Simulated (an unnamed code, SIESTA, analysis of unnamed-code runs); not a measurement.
# K2TiF6 (P-3m1):V_K, a ladder of methods on one cell (SIESTA and the unnamed code), part 2 of 4

Question: at which Fermi levels does V_K in K2TiF6 (P-3m1) change its charge, and how much of the answer depends on the basis, the k-points and the program? The model is a cell of 54 host atoms with 1 K taken out.

SIESTA and the unnamed code ; SIESTA numerical-orbital DFT, PBEsol, DZP basis, PseudoDojo 0.4.1 potentials converted to PSML; charged supercells in a uniform background, point-charge correction with alignment at far sites.

So far. Step 4 (Band edges): The gap at this level is 4.89 eV.

**5. Relaxing each charge state**

Level of this step: SIESTA numerical-orbital DFT, PBEsol, DZP basis, PseudoDojo 0.4.1 potentials converted to PSML; relaxation of all atoms of a defect supercell (SIESTA).

Each state starts from the atoms near the defect displaced at random, so that no symmetry of the ideal site is imposed. An odd electron count needs spin polarisation, and the total moment is held fixed to keep the state apart from its neighbours in spin. Basis functions without a nucleus stand at the vacant site, for electrons that may collect there. Charge 0 is shown in full.

defect.fdf

```
SystemName                      K11Ti6F36
SystemLabel                     defect
NumberOfSpecies                 4
NumberOfAtoms                   54
%block ChemicalSpeciesLabel
  1   19 K
  2   22 Ti
  3    9 F
  4  -19 K_ghost
%endblock ChemicalSpeciesLabel
LatticeConstant                 1.0 Ang
%block LatticeVectors
     8.587003000     4.945307000     0.001136000
    -8.597744000     4.963910000    -0.002272000
     0.001844000    -0.001064000     8.778268000
%endblock LatticeVectors
AtomicCoordinatesFormat         Fractional
%block AtomicCoordinatesAndAtomicSpecies
    -0.002274505     0.666377945     0.359441316  1
     0.332627286     0.330082732     0.362320444  1
     0.663216958    -0.001438879     0.361379323  1
    -0.000000010     0.333298553     0.138131264  1
     0.333333324    -0.000034781     0.138131264  1
     0.664759821     0.665222398     0.140949330  1
    -0.000000043    -0.000000159     0.000000000  2
     0.333333291     0.666666508     0.000000000  2
     0.666666624     0.333333174     0.000000000  2
     0.156240091     0.000021221     0.383039634  3
     0.492194535     0.669752266     0.381950797  3
     0.822906758     0.333354554     0.383039634  3
    -0.000000091     0.155779369     0.382818334  3
     0.333333242     0.822446036     0.382818334  3
     0.670003508     0.491546746     0.382269817  3
     0.177093157     0.510447717     0.383039634  3
     0.510426490     0.177114383     0.383039634  3
     0.846008948     0.846970368     0.384223186  3
     0.156240076     0.156218849     0.116960252  3
     0.489573409     0.822885516     0.116960252  3
     0.822906742     0.489552182     0.116960252  3
     0.177093242     0.666645446     0.116960366  3
     0.510426576     0.333312112     0.116960366  3
     0.843759909    -0.000021221     0.116960366  3
    -0.000000010     0.844220530     0.117181666  3
     0.333333323     0.510887197     0.117181666  3
     0.666666657     0.177553863     0.117181666  3
    -0.000709211     0.663431134     0.861296457  1
     0.330148579     0.331306098     0.860558477  1
     0.666172833     0.001825687     0.864346742  1
    -0.000000010     0.333298553     0.638131264  1
     0.333333324    -0.000034781     0.638131264  1
    -0.001286011     0.002024507     0.501000826  2
     0.331281110     0.667744657     0.498588245  2
     0.666361902     0.330194996     0.499564874  2
     0.156240091     0.000021221     0.883039634  3
     0.490214823     0.664091866     0.883674916  3
     0.822906758     0.333354554     0.883039634  3
    -0.000000091     0.155779369     0.882818334  3
     0.333333242     0.822446036     0.882818334  3
     0.666043236     0.486062009     0.881508122  3
     0.177093157     0.510447717     0.883039634  3
     0.510426490     0.177114383     0.883039634  3
     0.844028030     0.841154478     0.881673341  3
     0.156240076     0.156218849     0.616960252  3
     0.488635737     0.819625857     0.616021693  3
     0.822449033     0.491264576     0.619541887  3
     0.177093242     0.666645446     0.616960366  3
     0.511396993     0.332741947     0.620018564  3
     0.840724585    -0.001753343     0.618641515  3
     0.001204530     0.846676532     0.614753795  3
     0.331845626     0.512012835     0.619440247  3
     0.666666657     0.177553863     0.617181666  3
     0.666666657     0.666631886     0.638131264  4
%endblock AtomicCoordinatesAndAtomicSpecies
%block kgrid.MonkhorstPack
    1   0   0  0.25
    0   1   0  0.25
    0   0   1  0.25
%endblock kgrid.MonkhorstPack
XC.Functional                   GGA
XC.Authors                      PBEsol
PAO.BasisSize                   DZP
PAO.EnergyShift                 0.02 Ry
Mesh.Cutoff                     300 Ry
Spin                            polarized
%block DM.InitSpin
    11   0.200
    18   0.200
    37   0.200
    41   0.200
    44   0.200
%endblock DM.InitSpin
Spin.Fix                        true
Spin.Total                      1.0
OccupationFunction              FD
ElectronicTemperature           0.01 eV
MaxSCFIterations                150
SCF.MustConverge                true
SCF.Mixer.Method                Pulay
SCF.Mixer.Weight                0.1
SCF.Mixer.History               10
SCF.DM.Tolerance                3.0e-4
SCF.H.Tolerance                 3.0e-3 eV
WriteForces                     true
Charge.Mulliken                 end
SaveRho                         true
SaveElectrostaticPotential      true
Charge.Hirshfeld                end
Charge.Voronoi                  end
MD.TypeOfRun                    Broyden
MD.Steps                        90
MD.MaxForceTol                  0.03 eV/Ang
MD.MaxDispl                     0.15 Ang
WriteCoorStep                   true
AtomCoorFormatOut               Fractional
%block Geometry.Constraints
  atom [54]
%endblock Geometry.Constraints
```

On the command line:

```bash
OMP_NUM_THREADS=1 siesta defect.fdf > defect.out
```

What it wrote:

```text
Version         : 5.4.2

                           ***********************
                           *  WELCOME TO SIESTA  *
                           ***********************

[...]
reinit: Reading from file defect.fdf

reinit: -----------------------------------------------------------------------
reinit: System Name: K11Ti6F36
reinit: -----------------------------------------------------------------------
reinit: System Label: defect
reinit: -----------------------------------------------------------------------

[...]
initatom: Reading input for the pseudopotentials and atomic orbitals ----------
Species number:   1 Atomic number:   19 Label: K
Species number:   2 Atomic number:   22 Label: Ti
Species number:   3 Atomic number:    9 Label: F
Species number:   4 Atomic number:  -19 Label: K_ghost (floating PAOs)

[... pseudopotential checks and orbital generation ...]

prinput: Basis input

PAO.BasisType split

%block ChemicalSpeciesLabel
    1   19 K                       # Species index, atomic number, species label
    2   22 Ti                      # Species index, atomic number, species label
    3    9 F                       # Species index, atomic number, species label
    4  -19 K_ghost                 # Species index, atomic number, species label
%endblock ChemicalSpeciesLabel

%block PAO.Basis                 # Define Basis set
# WARNING: This information might be incomplete!
K                     4                    # Species label, number of l-shells
 n=3   0   1                         # n, l, Nzeta
   3.247
   1.000
 n=4   0   2                         # n, l, Nzeta
   9.041      7.167
   1.000      1.000
 n=3   1   1                         # n, l, Nzeta
   3.737
   1.000
 n=4   1   1                         # n, l, Nzeta
   9.041
   1.000
Ti                    5                    # Species label, number of l-shells
 n=3   0   1                         # n, l, Nzeta
   2.662
   1.000
 n=4   0   2                         # n, l, Nzeta
   6.913      5.339
   1.000      1.000
 n=3   1   1                         # n, l, Nzeta
   2.967
   1.000
 n=4   1   1                         # n, l, Nzeta
[...]
n=3   2   2                         # n, l, Nzeta
   4.640      3.205
   1.000      1.000
F                     2                    # Species label, number of l-shells
 n=2   0   2                         # n, l, Nzeta
   2.973      1.993
   1.000      1.000
 n=2   1   2 P   1                   # n, l, Nzeta, Polarization, NzetaPol
   3.540      2.355
   1.000      1.000
K_ghost               4                    # Species label, number of l-shells
 n=3   0   1                         # n, l, Nzeta
[...]
1.000
 n=4   0   2                         # n, l, Nzeta
[...]
n=3   1   1                         # n, l, Nzeta
   3.737
   1.000
 n=4   1   1                         # n, l, Nzeta
   9.041
   1.000
%endblock PAO.Basis

prinput: ----------------------------------------------------------------------

coor:   Atomic-coordinates input format  =     Fractional

[...]
siesta: System type = bulk

initatomlists: Number of atoms, orbitals, and projectors:     54   690   774

[... echo of the settings ...]

siesta: k-grid: Number of k-points = 1
siesta: k-points from Monkhorst-Pack grid
siesta: k-cutoff (effective) =     4.389 Ang
siesta: k-point supercell and displacements
siesta: k-grid:     1     0     0      0.250
siesta: k-grid:     0     1     0      0.250
siesta: k-grid:     0     0     1      0.250

diag: Algorithm                                     = D&C
diag: Absolute tolerance                            =  0.100E-15
diag: Orthogonalization factor                      =  0.100E-05

superc: Internal auxiliary supercell:     3 x     3 x     3  =      27
superc: Number of atoms, orbitals, and projectors:   1458  18630  20898

siesta: Constraint (1): pos
  [ 54 ]

                     ====================================
                        Begin Broyden opt. move =      0
                     ====================================

[...]
superc: Internal auxiliary supercell:     3 x     3 x     3  =      27
superc: Number of atoms, orbitals, and projectors:   1458  18630  20898

outcell: Unit cell vectors (Ang):
        8.587003    4.945307    0.001136
       -8.597744    4.963910   -0.002272
        0.001844   -0.001064    8.778268

outcell: Cell vector modules (Ang)   :    9.909222    9.927820    8.778268
outcell: Cell angles (23,13,12) (deg):     90.0270     89.9865    120.0621
outcell: Cell volume (Ang**3)        :    747.4132
[...]
Initializing Density Matrix...

[...]
DM filled with atomic data (user-defined):

InitMesh: MESH = 90 x 90 x 96 = 777600
InitMesh: Mesh cutoff (required, used) =   300.000   303.223 Ry

[...]
iscf     Eharris(eV)        E_KS(eV)     FreeEng(eV)     dDmax     Ef_up Ef_dn(eV) dHmax(eV)
   scf:    1   -42732.576272   -42703.529439   -42703.539909  0.660534 -0.195767 -8.653698 18.958166
[...]
scf:    2   -42732.604411   -42720.303483   -42720.321824  0.305703 -1.025178 -8.467204 14.518761
[...]
scf:    3   -42744.715470   -42736.090251   -42736.100908  0.276536 -2.481552 -8.284364  8.941536
[...]
scf:    4   -42736.866339   -42741.366135   -42741.368082  0.343881 -3.819863 -8.109668 10.571874
[...]
scf:    9   -42745.453089   -42745.453090   -42745.471408  0.000195 -3.837284 -8.422934  0.002016
     spin moment: {S} , |S| = {        0.0        0.0    1.00000 }     1.00000

SCF Convergence by DM+H criterion
[...]
SCF cycle converged after 9 iterations

[...]
siesta: E_KS(eV) =           -42745.4531

siesta: Atomic forces (eV/Ang):
[... rows ...]
   Tot    0.003412    0.004354    0.034773
   Max    0.153630
   Res    0.016349    sqrt( Sum f_i^2 / 3N )
   Max    0.023960    constrained

Stress tensor Voigt[x,y,z,yz,xz,xy] (kbar):        3.73       -1.47        2.01       -0.23       -0.00       -0.35
[...]
outcoor: Relaxed atomic coordinates (fractional):
   -0.00394862    0.66490546    0.36379706   1       1  K
    0.33258130    0.33242029    0.36409313   1       2  K
    0.66433712   -0.00346718    0.36390826   1       3  K
    0.00164795    0.33491270    0.13983026   1       4  K
    0.33496104    0.00171216    0.13957006   1       5  K
    0.66827806    0.66818917    0.13748101   1       6  K
    0.00119857    0.00098368   -0.00018546   2       7  Ti
    0.33184342    0.66641789    0.00012273   2       8  Ti
    0.66652430    0.33167676   -0.00021036   2       9  Ti
    0.15443501    0.00156315    0.38317743   3      10  F
    0.48596247    0.66629213    0.37730368   3      11  F
    0.82026110    0.33145039    0.38372425   3      12  F
    0.00048726    0.15488614    0.38393839   3      13  F
    0.33098569    0.81983926    0.38314883   3      14  F
    0.66637539    0.48583801    0.37801533   3      15  F
    0.17738968    0.51235393    0.38402193   3      16  F
    0.51203276    0.17761784    0.38454542   3      17  F
    0.84591928    0.84707468    0.37836744   3      18  F
    0.15785858    0.15764055    0.11729572   3      19  F
[...]
-0.00984390    0.66469137    0.85687200   1      28  K
    0.33813153    0.33825191    0.85722772   1      29  K
    0.66467906   -0.01009621    0.85727615   1      30  K
    0.00145187    0.33525732    0.63895063   1      31  K
    0.33493900    0.00135920    0.63910759   1      32  K
   -0.00654447   -0.00572457    0.50426533   2      33  Ti
    0.33860010    0.66615907    0.50334692   2      34  Ti
    0.66619699    0.33864344    0.50397958   2      35  Ti
[...]
0.50680841    0.32668988    0.61962825   3      49  F
    0.84620237    0.00713987    0.61935336   3      50  F
    0.00738256    0.84749957    0.61868116   3      51  F
    0.32657070    0.50726744    0.61917967   3      52  F
    0.66761530    0.17834307    0.61694203   3      53  F
    0.66666666    0.66663189    0.63813126   4      54  K_ghost

[...]
siesta: Final energy (eV):
siesta:  Band Struct. =   -8286.287447
siesta:       Kinetic =   22819.018753
siesta:       Hartree =   13676.037363
[...]
siesta:         Exch. =   -8058.004525
siesta:         Corr. =    -594.838903
[...]
siesta:   Exch.-corr. =   -8652.843429
siesta:  Ion-electron =  -49050.302672
siesta:       Ion-ion =  -21537.363106
[...]
siesta:         Total =  -42745.453090
siesta:      Fermi_up =      -3.837284
siesta:      Fermi_dn =      -8.422934

siesta: Atomic forces (eV/Ang):
siesta:      1    0.000159   -0.001542    0.001894
siesta:      2   -0.003445    0.003836   -0.001167
siesta:      3    0.006780   -0.001213   -0.000810
siesta:      4   -0.003203   -0.000992   -0.001876
siesta:      5    0.001025    0.002179    0.003508
siesta:      6    0.002901    0.001289    0.002743
siesta:      7    0.003016    0.017795    0.007543
siesta:      8   -0.013266   -0.011040    0.005038
siesta:      9    0.007866   -0.006466    0.000689
siesta:     10   -0.006855    0.000068    0.003951
[...]
siesta:     50    0.001272    0.015448   -0.005915
siesta:     51    0.000585    0.009240   -0.004007
siesta:     52   -0.006360    0.003487   -0.000300
siesta:     53   -0.004288    0.001633    0.008938
siesta:     54   -0.001885    0.063713   -0.153630
siesta: ----------------------------------------
siesta:    Tot    0.003412    0.004354    0.034773

siesta: Stress tensor (static) (eV/Ang**3):
siesta:     0.002327   -0.000217   -0.000003
siesta:    -0.000217   -0.000916   -0.000144
siesta:    -0.000003   -0.000144    0.001255

siesta: Cell volume =        747.413242 Ang**3

siesta: Pressure (static):
siesta:                Solid            Molecule  Units
siesta:          -0.00000968         -0.00001215  Ry/Bohr**3
siesta:          -0.00088875         -0.00111549  eV/Ang**3
siesta:          -1.42392972         -1.78721698  kBar

[...]
mulliken: Qtot =      212.000

[...]
mulliken: Qtot =      211.000

Mulliken Atomic Populations:
Atom #   charge [q] valence [e]      Sz [e]  Species
     1     0.177366    8.822634   -0.002573  K
     2     0.171491    8.828509   -0.002642  K
     3     0.176193    8.823807   -0.002508  K
     4     0.151708    8.848292   -0.001862  K
     5     0.151813    8.848187   -0.001910  K
     6     0.154170    8.845830   -0.001599  K
     7     0.760405   11.239595   -0.008071  Ti
     8     0.761085   11.238915   -0.008348  Ti
     9     0.761170   11.238830   -0.008382  Ti
    10    -0.164113    7.164113    0.063954  F
    11    -0.143247    7.143247    0.029709  F
    12    -0.164039    7.164039    0.061995  F
    13    -0.166511    7.166511    0.057081  F
    14    -0.164488    7.164488    0.062373  F
    15    -0.144027    7.144027    0.028787  F
    16    -0.171134    7.171134    0.047071  F
    17    -0.171738    7.171738    0.046260  F
    18    -0.146194    7.146194    0.025734  F
    19    -0.172295    7.172295    0.016139  F
[...]
28     0.230046    8.769954   -0.001526  K
    29     0.213123    8.786877   -0.001511  K
    30     0.228650    8.771350   -0.001513  K
    31     0.131738    8.868262   -0.002893  K
    32     0.132835    8.867165   -0.002959  K
    33     0.812798   11.187202   -0.016183  Ti
    34     0.810153   11.189847   -0.015896  Ti
    35     0.809269   11.190731   -0.015753  Ti
[...]
49    -0.152478    7.152478    0.023773  F
    50    -0.150779    7.150779    0.025435  F
    51    -0.150528    7.150528    0.026271  F
    52    -0.152315    7.152315    0.022454  F
    53    -0.165074    7.165074    0.055105  F
    54     8.200169    0.799831   -0.001938  K_ghost
 Total     9.000000                1.000000

[...]
Job completed
```

The steps and moves of this run count from the displaced start.

Step by step:

```csv
step,energy less that of the first step (eV),largest force (eV/Å)
0,0.0000,1.9931
1,-0.2059,0.6304
2,-0.2569,0.3116
3,-0.2977,0.2698
4,-0.3566,0.1813
5,-0.3716,0.1298
6,-0.3779,0.0954
7,-0.3814,0.0769
8,-0.3844,0.0607
9,-0.3879,0.0421
10,-0.3911,0.0290
```

The atoms that moved most (Å, the mean shift of all atoms taken out):

```csv
atom,dx,dy,dz,length
K30,0.090,-0.066,-0.064,0.129
K28,-0.089,-0.038,-0.041,0.105
Ti35,-0.074,0.042,0.036,0.092
Ti34,0.077,0.029,0.039,0.091
F46,-0.079,0.026,0.013,0.085
K29,0.009,0.075,-0.032,0.081
F47,0.080,0.000,-0.013,0.081
F50,-0.029,0.072,0.004,0.078
```

The atoms nearest to the centre after the run:

```csv
atom,distance (Å)
F44,2.803
F41,2.805
F37,2.806
F18,2.894
F15,2.903
F11,2.906
F52,2.923
F49,2.927
F51,2.929
F46,2.931
F50,2.932
F47,2.932
```

Energies on the run's own zero. States near gap, by row:

```csv
spin,k,band,energy (eV),filled by count
up,0,208,-8.555,1
up,0,209,-8.552,1
up,0,210,-8.511,1
up,0,211,-8.507,1
up,0,212,-8.505,1
up,0,213,-3.538,0
up,0,214,-3.534,0
up,0,215,-3.533,0
up,0,216,-3.512,0
down,0,207,-8.497,1
down,0,208,-8.489,1
down,0,209,-8.485,1
down,0,210,-8.438,1
down,0,211,-8.429,1
down,0,212,-8.424,0
down,0,213,-3.538,0
down,0,214,-3.535,0
down,0,215,-3.532,0
```

Spin density in the ac plane at fractional y = 0.667, through the centre, with atoms of K and Ti and F within 0.45 Å of it.

Values in units of 1e-2 e/Å³, 13 rows by 16 columns, each cell a mean:
```
 0.0  0.0  0.0  0.0 -0.1 -0.2 -0.1  1.2  1.9  0.1  0.0  0.0  0.0  0.0  0.0  0.0
 0.0  0.0  0.0  0.0  0.0  0.0  0.1  3.5  2.1  0.0  0.0  0.0  0.0  0.0  0.0  0.0
 0.0  0.0  0.0  0.0  0.0  0.0  0.1  0.8  0.4  0.0  0.0  0.0  0.0  0.0  0.0  0.0
 0.0  0.0  0.5  0.7  0.1  0.0  0.0  0.0  0.0  0.0  0.0  0.0  0.0  0.0  0.0  0.0
 0.0  0.0  3.3  5.9  0.2  0.0  0.0  0.0  0.0  0.0  0.0  0.0  0.0  0.0  0.0  0.0
 0.0  0.3  5.7  2.6 -0.1 -0.4 -0.2  0.0  0.0  0.0  0.0  0.0  0.0  0.0  0.0  0.0
 0.0  0.0  0.2  0.1 -0.3 -0.4 -0.3  0.0  0.2  0.0  0.0  0.0  0.0  0.0  0.0  0.0
 0.0  0.0  0.0  0.0 -0.1 -0.2  0.0  1.4  3.8  0.2  0.0  0.0  0.0  0.0  0.0  0.0
 0.0  0.0  0.0  0.0  0.0  0.0  0.3  3.9  0.6  0.0  0.0  0.0  0.0  0.0  0.0  0.0
 0.0  0.0  0.0  0.0  0.0  0.0  0.0  0.2  0.0  0.0  0.0  0.0  0.0  0.0  0.0  0.0
 0.0  0.0  0.5  1.1  0.1  0.0  0.0  0.0  0.0  0.0  0.0  0.0  0.0  0.0  0.0  0.0
 0.0  0.1  1.8  1.3  0.0 -0.1  0.0  0.0  0.0  0.0  0.0  0.0  0.0  0.0  0.0  0.0
 0.0  0.0  0.4  0.1 -0.2 -0.2 -0.1  0.0  0.0  0.0  0.0  0.0  0.0  0.0  0.0  0.0
```
Columns run along a (9.9 Å), rows up along c (8.8 Å). Atoms in or near the plane, at fractional coordinates: K at (0.00, 0.36), K at (0.67, 0.14), Ti at (0.33, 0.00), F at (0.49, 0.38), F at (0.18, 0.12), K at (0.99, 0.86), Ti at (0.34, 0.50), F at (0.49, 0.88), F at (0.18, 0.62).

[end of part 2 of 4]

[Logs are printed without paths, hosts, clocks, repeated set-up lines and the standing remarks that a program may print on its own settings, such as how far it seeks lower states.]

[Hosts, paths, dates, database ids (printed as entryN), source tags and the programs' standing remarks are cut or masked in the printed files.]

[For some hosts the program warned that the k-mesh of the response run may be too coarse for force constants and the static dielectric constant; such warnings are not shown here.]

[Charge tables in the logs are Mulliken or Hirshfeld populations, whose sizes and signs can differ; where basis functions stand at a vacancy, SIESTA counts their charge against the missing atom's valence.]

[In relaxation paths of CP2K, step 0 can be the structure after the first move, since the trajectory file begins there, and the last row can be the final structure solved once more.]
